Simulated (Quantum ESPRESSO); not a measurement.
# Ge K-edge XANES of GeSe2 (I-4), part 2 of 3

Wanted: the Ge K-edge spectrum of GeSe2 (I-4), site by site, with its photon-energy scale.

Quantum ESPRESSO 7.5; X-ray absorption near-edge structure, plane-wave PAW PBE, one-electron final states by a Lanczos continued fraction.

So far. Step 4 (Spectrum without a core hole, Ge atom 6): Main maxima below 30 eV (height): 3.7 eV (1.93). 

**6. The atom with a core hole**

Level of this step: all-electron atom with a core hole and its PAW potential, PBE, scalar-relativistic (Quantum ESPRESSO).

The frozen core must hold the hole, so the absorber gets a data set of its own.

File Ge.pbe-nx-kjpaw-1sch.ld1.in:

```
&input
   title='Ge', zed=32., rel=1, iswitch=3, dft='PBE',
   config='1s1 2s2 2p6 3s2 3p6 4s2 4p3 3d10 4d-1'
/
&inputp
   file_pseudopw='Ge.pbe-nx-kjpaw-1sch.UPF', author='',
   lpaw=.true.,
   pseudotype=3,
   lloc=2,
   which_augfun='PSQ',
   rmatch_augfun_nc=.true.,
   nlcc=.true.,
   new_core_ps=.true.,
   rcore=1.8,
   tm=.true.,
   zval=5,
   lgipaw_reconstruction=.true., use_paw_as_gipaw=.true.
/
5
4S  1  0  2.00  0.00  1.50  1.70  0.0
4S  1  0  0.00  0.30  1.50  1.70  0.0
4P  2  1  3.00  0.00  1.50  2.00  0.0
4P  2  1  0.00  2.00  1.50  2.00  0.0
4D  3  2  -2.00  0.50  2.20  2.20  0.0
```

The run is started by

```sh
$ ld1.x < Ge.pbe-nx-kjpaw-1sch.ld1.in > Ge.pbe-nx-kjpaw-1sch.ld1.out
```

The program printed:

```text
     [... banner and references ...]
PAW data will be used for GIPAW calculation
     --------------------------- All-electron run ----------------------------

     Ge
     scalar relativistic calculation

     atomic number is 32.00
     dft =PBE   lsd =0 sic =0 latt =0  beta=0.20 tr2=1.0E-14
     Exchange-correlation= PBE
                           (   1   4   3   4   0   0   0)
     mesh =1207 r(mesh) = 100.41023 a.u. xmin = -7.00 dx = 0.01250
     1 Ry =  13.60569312 eV, c = 137.03599908

     n l     nl                  e(Ry)          e(Ha)          e(eV)
     1 0     1S 1( 1.00)      -833.5231      -416.7616    -11340.6599
     2 0     2S 1( 2.00)      -107.0946       -53.5473     -1457.0962
     2 1     2P 1( 6.00)       -95.5869       -47.7935     -1300.5264
[...]
3 2     3D 1(10.00)        -3.0278        -1.5139       -41.1957

     final scf error:  9.2E-15 reached in  31 iterations

     Etot =   -3378.573212 Ry,   -1689.286606 Ha,  -45967.830318 eV

     Ekin =    3429.612845 Ry,    1714.806422 Ha,   46662.259897 eV
     Encl =   -8348.196691 Ry,   -4174.098346 Ha, -113583.002313 eV
     Eh   =    1680.168613 Ry,     840.084306 Ha,   22859.858538 eV
     Exc  =    -140.157978 Ry,     -70.078989 Ha,   -1906.946440 eV

     normalization and overlap integrals

     s(1S/1S) =  1.000000  <r> =   0.0465  <r2> =    0.0029  r(max) =   0.0305
     s(1S/2S) = -0.005155
     s(1S/3S) = -0.001954
     s(1S/4S) = -0.000585
     s(2S/2S) =  1.000000  <r> =   0.2053  <r2> =    0.0497  r(max) =   0.1732
[...]
s(2P/2P) =  1.000000  <r> =   0.1778  <r2> =    0.0387  r(max) =   0.1366
     s(2P/3P) = -0.000951
     s(2P/4P) = -0.000215
     s(3S/3S) =  1.000000  <r> =   0.6051  <r2> =    0.4220  r(max) =   0.5269
[...]
Ekin =    3429.612845 Ry,    1714.806422 Ha,   46662.259897 eV
     Encl =   -8348.196691 Ry,   -4174.098346 Ha, -113583.002313 eV
     Eh   =    1680.168613 Ry,     840.084306 Ha,   22859.858538 eV
     Exc  =    -140.157978 Ry,     -70.078989 Ha,   -1906.946440 eV

     normalization and overlap integrals

[...]
s(2S/4S) = -0.000341
     s(2P/2P) =  1.000000  <r> =   0.1778  <r2> =    0.0387  r(max) =   0.1366
     s(2P/3P) = -0.000951
     s(2P/4P) = -0.000215
     s(3S/3S) =  1.000000  <r> =   0.6051  <r2> =    0.4220  r(max) =   0.5269
     s(3S/4S) = -0.000204
     s(3P/3P) =  1.000000  <r> =   0.6184  <r2> =    0.4494  r(max) =   0.5204
     s(3P/4P) = -0.000138
     s(4S/4S) =  1.000000  <r> =   1.9616  <r2> =    4.4366  r(max) =   1.6434
     s(4P/4P) =  1.000000  <r> =   2.5518  <r2> =    7.7394  r(max) =   1.9823
     s(3D/3D) =  1.000000  <r> =   0.6761  <r2> =    0.5782  r(max) =   0.4768

     ------------------------ End of All-electron run ------------------------

     ---------------------- Testing the pseudopotential ----------------------

     Ge
     scalar relativistic calculation

     atomic number is 32.00   valence charge is  5.00
     dft = SLA  PW   PBX  PBC   lsd =0 sic =0 latt =0  beta=0.20 tr2=1.0E-14
     mesh =1207 r(mesh) = 100.41023 xmin = -7.00 dx = 0.01250

     n l     nl             e AE (Ry)        e PS (Ry)    De AE-PS (Ry)
     1 0     4S   1( 2.00)       -1.04187       -1.04188        0.00000
     2 1     4P   1( 3.00)       -0.38460       -0.38461        0.00000

     eps = 1.6E-15  iter =  3

     Etot =   -3378.573212 Ry,   -1689.286606 Ha,  -45967.830318 eV
     Etotps =  -148.553966 Ry,     -74.276983 Ha,   -2021.179678 eV

     Ekin =      22.352984 Ry,      11.176492 Ha,     304.127843 eV
     Encl =     -40.581118 Ry,     -20.290559 Ha,    -552.134244 eV
     Ehrt =       9.832144 Ry,       4.916072 Ha,     133.773139 eV
     Ecxc =    -140.157976 Ry,     -70.078988 Ha,   -1906.946416 eV
     (Ecc =      -2.619849 Ry,      -1.309925 Ha,     -35.644866 eV)

     ---------------------- End of pseudopotential test ----------------------
```

Run time: 0.71 s. Hardware: 1 MPI rank of Arm Neoverse V1, shared host; peak memory 0.16 GiB.

Removing the core electron and adding it to the valence shell costs the free atom 11144.4 eV.

**7. Cell with FCH, Ge atom 5**

The holes are 5.5 Å apart. The excited electron is left out and a uniform background balances the charge.

File scf.in:

```
&control
   calculation='scf', prefix='x', pseudo_dir='../pp', outdir='tmp', tprnfor=.true.
/
&system
   ibrav=0, nat=6, ntyp=3, nbnd=20
   ecutwfc=40, ecutrho=220
   occupations='fixed'
   tot_charge=1
/
&electrons
   conv_thr=6.0e-08, electron_maxstep=120
   mixing_beta=0.5
/
ATOMIC_SPECIES
Se 1.0 Se.pbe-n-kjpaw.UPF
Ge0 1.0 Ge.pbe-nx-kjpaw-1sch.UPF
Ge 1.0 Ge.pbe-nx-kjpaw.UPF
CELL_PARAMETERS angstrom
  0.00000000 -5.50730000 0.00000000
  -5.50730000 0.00000000 0.00000000
  2.75365000 -2.75365000 -4.96870000
ATOMIC_POSITIONS crystal
Se   0.10560000 0.38820000 0.25640000
Se   0.38820000 0.63800000 0.74360000
Se   0.63800000 0.86820000 0.25640000
Se   0.86820000 0.10560000 0.74360000
Ge0  0.25000000 0.25000000 0.50000000
Ge   0.50000000 0.50000000 0.00000000
K_POINTS automatic
4 4 4 0 0 0
```

The run is started by

```sh
$ OMP_NUM_THREADS=1 mpirun --oversubscribe --bind-to none -np 4 pw.x -nk 4 -in scf.in > scf.out
```

The program printed:

```text
     [... banner and references ...]
[banner, memory and clock lines left out]
using ibrav=0 with symmetry is DISCOURAGED, use correct ibrav instead

     G-vector sticks info

     bravais-lattice index     =            0
     lattice parameter (alat)  =      10.4073  a.u.
     unit-cell volume          =    1016.9904 (a.u.)^3
     number of atoms/cell      =            6
     number of atomic types    =            3
     number of electrons       =        32.00
     number of Kohn-Sham states=           20
     kinetic-energy cutoff     =      40.0000  Ry
     charge density cutoff     =     220.0000  Ry
     scf convergence threshold =      6.0E-08
     mixing beta               =       0.5000
     number of iterations used =            8  plain     mixing
     Exchange-correlation= SLA  PW   PBX  PBC
                           (   1   4   3   4   0   0   0)

     celldm(1)=  10.407289  celldm(2)=   0.000000  celldm(3)=   0.000000
     celldm(4)=   0.000000  celldm(5)=   0.000000  celldm(6)=   0.000000

     crystal axes: (cart. coord. in units of alat)
               a(1) = (   0.000000  -1.000000   0.000000 )
               a(2) = (  -1.000000   0.000000   0.000000 )
               a(3) = (   0.500000  -0.500000  -0.902203 )

     reciprocal axes: (cart. coord. in units 2 pi/alat)
               b(1) = (  0.000000 -1.000000  0.554199 )
               b(2) = ( -1.000000 -0.000000 -0.554199 )
               b(3) = ( -0.000000 -0.000000 -1.108399 )

     PseudoPot. #1 for Se:     Pseudo is Projector augmented-wave + core cor, Zval =  6.0

     PseudoPot. #2 for Ge:     Pseudo is Projector augmented-wave + core cor, Zval =  5.0

[...]
k =-0.2500-0.2500-0.2771 (  4359 PWs)   bands (ev):

[...]
k =-0.2500-0.2500 0.5542 (  4334 PWs)   bands (ev):

[...]
k = 0.5000-0.2500 0.4156 (  4341 PWs)   bands (ev):

[...]
k = 0.5000 0.5000 0.0000 (  4322 PWs)   bands (ev):

[...]
k = 0.5000 0.5000-0.2771 (  4320 PWs)   bands (ev):

[...]
5.9594   7.0850   7.3392   8.4012

          k =-0.2500 0.5000-0.4156 (  4341 PWs)   bands (ev):

    -9.4541  -8.5394  -7.9222  -7.6532  -4.5968  -2.7501  -0.0847   0.4364
     0.9492   1.4851   1.8981   2.5970   3.4706   3.8002   4.1391   4.5705
     6.1248   7.0324   7.8032   8.3439

     highest occupied, lowest unoccupied level (ev):     4.8925    5.2198

!    total energy              =   -1070.72696996 Ry
     total all-electron energy =    -27018.075744 Ry
     estimated scf accuracy    <       0.00000005 Ry

     The total energy is the sum of the following terms:
     one-electron contribution =      11.03672627 Ry
     hartree contribution      =      10.48770278 Ry
     xc contribution           =     -37.92005176 Ry
     ewald contribution        =     -89.73687001 Ry
     one-center paw contrib.   =    -964.59447723 Ry

     convergence has been achieved in   8 iterations

     Forces acting on atoms (cartesian axes, Ry/au):

     atom    1 type  1   force =     0.01847482    0.01734321   -0.00346857
     atom    2 type  1   force =    -0.01734321    0.01847482    0.00346857
     atom    3 type  1   force =    -0.01847482   -0.01734321   -0.00346857
     atom    4 type  1   force =     0.01734321   -0.01847482    0.00346857
     atom    5 type  2   force =     0.00000000   -0.00000000    0.00000000
     atom    6 type  3   force =     0.00000000   -0.00000000    0.00000000

     Total force =     0.051152     Total SCF correction =     0.000305

     XML data file, charge density, pseudopotentials, collected wavefunctions
```

Run time: 8.3 s. Hardware: 4 MPI ranks; peak memory 0.1 GiB; 33 s of CPU time.

Energy with the hole: -367599.647 eV, cores included.

**8. Spectrum with FCH, Ge atom 5**

The Lanczos recursion gives the spectrum without computing empty bands; each polarisation needs a run of its own on the full k mesh. xe0 is set between filled and empty states, and states below it are cut. The file of filecore holds the core orbital, taken from the hole-free data set.

File xspectra.in:

```
&input_xspectra
   calculation='xanes_dipole', edge='K'
   prefix='x', outdir='tmp', xiabs=2, xe0=5.0562
   xonly_plot=.false., x_save_file='xanes.sav'
   xniter=3000, xcheck_conv=20, xerror=0.005
   xcoordcrys=.false., xepsilon(1)=1, xepsilon(2)=0, xepsilon(3)=0
/
&plot
   xnepoint=413, xemin=-10, xemax=45, terminator=.true., cut_occ_states=.true.
   xgamma=0.4
/
&pseudos
   filecore='../Ge.wfc'
/
&cut_occ
   cut_desmooth=0.1, cut_stepl=0.05, cut_stepu=0.05, cut_ierror=1e-5
/
4 4 4 0 0 0
```

xspectra_1.in, as its differences from xspectra.in of step 8:

```diff
@@ -5,3 +5,3 @@
    xniter=3000, xcheck_conv=20, xerror=0.005
-   xcoordcrys=.false., xepsilon(1)=1, xepsilon(2)=0, xepsilon(3)=0
+   xcoordcrys=.false., xepsilon(1)=0, xepsilon(2)=0, xepsilon(3)=1
 /
```

The run is started by

```sh
$ OMP_NUM_THREADS=1 mpirun --oversubscribe --bind-to none -np 4 xspectra.x -nk 4 -in xspectra.in > xspectra.out
```

The program printed:

```text
     [... banner and references ...]
Reading input_file

     calculation: xanes_dipole

     xepsilon  [cartesian coordinates]:   1.000000   0.000000   0.000000

     xonly_plot: FALSE
        => complete calculation: Lanczos + spectrum plot

     filecore (core-wavefunction file): ../Ge.wfc

     main plot parameters:
        cut_occ_states: TRUE
        gamma_mode:  constant
        -> using xgamma [eV]:  0.40
        xemin [eV]: -10.00
        xemax [eV]:  45.00
        xnepoint:  413
        xe0 [eV]:   5.056200 (energy zero read in input file)

     WARNING: variable ef_r is obsolete

                      Reading SCF save directory: x.save

     tmp/x.save/

     Exchange-correlation= PBE
                           (   1   4   3   4   0   0   0)

     G-vector sticks info

                           Getting the Fermi energy

     From SCF save directory:
        ehomo [eV]:    4.8925 (highest occupied level)
        elumo [eV]:    5.2198 (lowest occupied level)
        ef    [eV]:    4.8925

     -> ef (in eV) will be written in x_save_file

                           Energy zero of the spectrum

     -> ef will NOT be used as energy zero of the spectrum
       (because xe0 read in input file)

     G-vector sticks info

     bravais-lattice index     =            0
     lattice parameter (alat)  =      10.4073  a.u.
     unit-cell volume          =    1016.9904 (a.u.)^3
     number of atoms/cell      =            6
     number of atomic types    =            3
     number of electrons       =        32.00
     number of Kohn-Sham states=           20
     kinetic-energy cutoff     =      40.0000  Ry
     charge density cutoff     =     220.0000  Ry
     Exchange-correlation= PBE
                           (   1   4   3   4   0   0   0)

     celldm(1)=  10.407289  celldm(2)=   0.000000  celldm(3)=   0.000000
     celldm(4)=   0.000000  celldm(5)=   0.000000  celldm(6)=   0.000000

     crystal axes: (cart. coord. in units of alat)
               a(1) = (   0.000000  -1.000000   0.000000 )
               a(2) = (  -1.000000   0.000000   0.000000 )
               a(3) = (   0.500000  -0.500000  -0.902203 )

     reciprocal axes: (cart. coord. in units 2 pi/alat)
               b(1) = (  0.000000 -1.000000  0.554199 )
               b(2) = ( -1.000000 -0.000000 -0.554199 )
               b(3) = ( -0.000000 -0.000000 -1.108399 )

     PseudoPot. #1 for Se:     Pseudo is Projector augmented-wave + core cor, Zval =  6.0

     PseudoPot. #2 for Ge:     Pseudo is Projector augmented-wave + core cor, Zval =  5.0

     PseudoPot. #3 for Ge:     Pseudo is Projector augmented-wave + core cor, Zval =  4.0

     atomic species   valence    mass     pseudopotential
     Se                6.00     1.00000     Se( 1.00)
     Ge0               5.00     1.00000     Ge( 1.00)
     Ge                4.00     1.00000     Ge( 1.00)

      4 Sym. Ops. (no inversion) found

   Cartesian axes

     site n.     atom                  positions (alat units)
         1        Se     tau(   1) = (  -0.2600000  -0.2338000  -0.2313247  )
         2        Se     tau(   2) = (  -0.2662000  -0.7600000  -0.6708778  )
         3        Se     tau(   3) = (  -0.7400000  -0.7662000  -0.2313247  )
         4        Se     tau(   4) = (   0.2662000  -1.2400000  -0.6708778  )
         5        Ge0    tau(   5) = (   0.0000000  -0.5000000  -0.4511013  )
         6        Ge     tau(   6) = (  -0.5000000  -0.5000000   0.0000000  )

     number of k points=    64
                       cart. coord. in units 2pi/alat
        k(    1) = (   0.0000000  -0.0000000   0.0000000), wk =   0.0312500
        k(    2) = (   0.0000000  -0.0000000  -0.2770996), wk =   0.0312500
        k(    3) = (   0.0000000  -0.0000000  -0.5541993), wk =   0.0312500
        k(    4) = (   0.0000000  -0.0000000  -0.8312989), wk =   0.0312500
        k(    5) = (  -0.2500000  -0.0000000  -0.1385498), wk =   0.0312500
[...]
k(   62) = (  -0.7500000  -0.7500000  -0.2770996), wk =   0.0312500
        k(   63) = (  -0.7500000  -0.7500000  -0.5541993), wk =   0.0312500
        k(   64) = (  -0.7500000  -0.7500000  -0.8312989), wk =   0.0312500

     Dense  grid:    56057 G-vectors     FFT dimensions: (  50,  50,  60)

     Smooth grid:    34677 G-vectors     FFT dimensions: (  45,  45,  50)

     The potential is recalculated from file :
     tmp/x.save/charge-density

     Starting wfcs are   24 atomic wfcs
     Checking if some PAW data can be deallocated...

               Reading core wavefunction file for the absorbing atom

     ../Ge.wfc successfully read

                              Attributing the PAW radii
                     for the absorbing atom [units: Bohr radius]

        PAW proj 1: r_paw(l= 0)= 2.55  (1.5*r_cut)
        PAW proj 2: r_paw(l= 0)= 2.55  (1.5*r_cut)
        PAW proj 3: r_paw(l= 1)= 3.00  (1.5*r_cut)
        PAW proj 4: r_paw(l= 1)= 3.00  (1.5*r_cut)

        NB: The calculation will not necessary use all these r_paw values.
            - For a edge in the electric-dipole approximation,
              only the r_paw(l=1) values are used.
            - For a K edge in the electric-quadrupole approximation,
              only the r_paw(l=2) values are used.

            - For a L2 or L3 edge in the electric-quadrupole approximation,

              all projectors (s, p and d) are used.

                          Starting XANES calculation
                     in the electric dipole approximation

     Method of calculation based on the Lanczos recursion algorithm
        - STEP 1: Construction of a kpoint-dependent Lanczos basis,
          in which the Hamiltonian is tridiagonal (each 'iter'
          corresponds to the calculation of one more Lanczos vector)
        - STEP 2: Calculation of the cross-section as a continued fraction
          averaged over the k-points.

     ... Begin STEP 1 ...

        Radial transition matrix element(s) used in the calculation of the
        initial vector of the Lanczos basis (|tilde{phi}_abs> normalized)
        | For PAW proj. (l=1) #1: radial matrix element =   0.003392848
        | For PAW proj. (l=1) #2: radial matrix element =   0.005141852

NB: the    16 k-point are not all listed below because npool=  4
        |-------------------------------------------------------------
        ! k-point #     1:  ( 0.0000, -0.0000,  0.0000),  0.0312,   1
        |-------------------------------------------------------------
 okvan= T
        |   Norm of the initial Lanczos vector: 0.33928638E-02
        |   Estimated error at iter     20:   1.00550661
        |   Estimated error at iter     40:   0.45694672
        |   Estimated error at iter     60:   0.22943247
        |   Estimated error at iter     80:   0.27184613
        |   Estimated error at iter    100:   0.09481883
[...]
!   => CONVERGED at iter    300 with error=  0.00074506
        |-------------------------------------------------------------
        ! k-point #     2:  ( 0.0000, -0.0000, -0.2771),  0.0312,   1
        |-------------------------------------------------------------
 okvan= T
        |   Norm of the initial Lanczos vector: 0.33930825E-02
[...]
!   => CONVERGED at iter    280 with error=  0.00332002
        |-------------------------------------------------------------
     [... 13 further k-points ...]
        ! k-point #    16:  (-0.7500, -0.0000, -1.2469),  0.0312,   1
        |-------------------------------------------------------------
 okvan= T
        |   Norm of the initial Lanczos vector: 0.33929381E-02
[...]
|   Estimated error at iter    320:   0.01274406
        |   Estimated error at iter    340:   0.01685034
        |   Estimated error at iter    360:   0.01663354
        !   => CONVERGED at iter    380 with error=  0.00370479

     Results of STEP 1 successfully written in x_save_file
     x_save_file name:
     ->  xanes.sav
     x_save_file version:  2

     ... End STEP 1 ...

     ... Begin STEP 2 ...

     The spectrum is calculated using the following parameters:
        xe0 [eV]:    5.0562
        the occupied states are elimintate from the spectrum
        xemin [eV]: -10.00
        xemax [eV]:  45.00
        xnepoint:  413
        constant broadening parameter [eV]:    0.400
        Core level energy [eV]: -0.1110E+05
         (from electron binding energy of neutral atoms in X-ray data booklet)

     Cross-section successfully written in xanes.dat

     ... End STEP 2 ...

                                END JOB XSpectra
```

It took 43 s on 4 MPI ranks; peak memory 0.08 GiB; 2.8 min of CPU time.

The Ge K spectrum, Ge atom 5, full core hole (charged cell) (energy from the lowest empty level; intensity scaled to a mean of 1 over the first 20 eV; folded afterwards to Lorentzian half width 0.98 eV up to 4 eV, rising linearly to 1.75 eV at 25 eV; the points at xe0, where the cut of filled states can leave a spike, are interpolated; polarised curves are means over the symmetry-equivalent atoms):

```csv
E (eV),isotropic,ε ⊥ c,ε ∥ c
-2.0,0.16,0.16,0.18
-1.5,0.20,0.19,0.22
-1.0,0.25,0.23,0.28
-0.5,0.32,0.29,0.37
0.0,0.43,0.39,0.50
0.5,0.59,0.53,0.71
1.0,0.84,0.76,1.01
1.5,1.22,1.11,1.45
2.0,1.74,1.59,2.04
2.5,2.22,2.07,2.53
3.0,2.41,2.33,2.56
3.5,2.20,2.23,2.14
4.0,1.82,1.89,1.67
4.5,1.51,1.61,1.32
5.0,1.33,1.49,1.01
5.5,1.16,1.34,0.79
6.0,0.95,1.10,0.65
6.5,0.81,0.92,0.59
7.0,0.77,0.85,0.60
7.5,0.79,0.86,0.64
8.0,0.83,0.89,0.70
8.5,0.85,0.89,0.78
9.0,0.87,0.87,0.87
9.5,0.88,0.85,0.94
10.0,0.87,0.82,0.96
10.5,0.85,0.80,0.94
11.0,0.85,0.81,0.93
11.5,0.85,0.82,0.92
12.0,0.84,0.81,0.91
12.5,0.82,0.79,0.89
13.0,0.81,0.78,0.85
13.5,0.79,0.77,0.81
14.0,0.77,0.76,0.78
14.5,0.76,0.76,0.76
15.0,0.74,0.75,0.73
15.5,0.73,0.74,0.70
16.0,0.72,0.74,0.68
16.5,0.72,0.74,0.68
17.0,0.72,0.74,0.69
17.5,0.73,0.74,0.70
18.0,0.73,0.74,0.70
18.5,0.73,0.74,0.72
19.0,0.74,0.74,0.75
19.5,0.75,0.74,0.77
20.0,0.76,0.74,0.78
20.5,0.75,0.74,0.78
21.0,0.75,0.73,0.77
21.5,0.74,0.73,0.75
22.0,0.73,0.73,0.74
22.5,0.73,0.73,0.73
23.0,0.73,0.74,0.72
23.5,0.73,0.74,0.72
24.0,0.73,0.74,0.71
24.5,0.73,0.74,0.71
25.0,0.73,0.74,0.71
25.5,0.72,0.73,0.71
26.0,0.71,0.71,0.71
26.5,0.70,0.70,0.71
27.0,0.70,0.69,0.71
27.5,0.71,0.70,0.72
28.0,0.71,0.71,0.73
28.5,0.72,0.72,0.73
29.0,0.73,0.72,0.73
29.5,0.72,0.72,0.73
30.0,0.72,0.71,0.73
30.5,0.71,0.70,0.74
31.0,0.70,0.68,0.74
31.5,0.69,0.67,0.74
32.0,0.69,0.67,0.72
```

Main maxima below 30 eV (height): 2.9 eV (2.41) and 9.5 eV (0.88). 

(Part 2 of 3 ends here.)

[Banner, clock and machine lines of the logs are left out without a mark of their own.]

[Logs are printed without paths, hosts, clocks, repeated set-up lines and the standing remarks that a program may print on its own settings, such as how far it seeks lower states.]

[Hosts, paths, dates, database ids (printed as entryN), source tags and the programs' standing remarks are cut or masked in the printed files.]

[Lists of maxima count a maximum above −3 eV only where it reaches 4 % of the highest in the window and stands out from its surroundings by 2 % of it (1.5 % where it reaches 55 %); shoulders and weaker maxima are passed over, and of the rest the first, up to two pre-edge ones and the few strongest are named.]
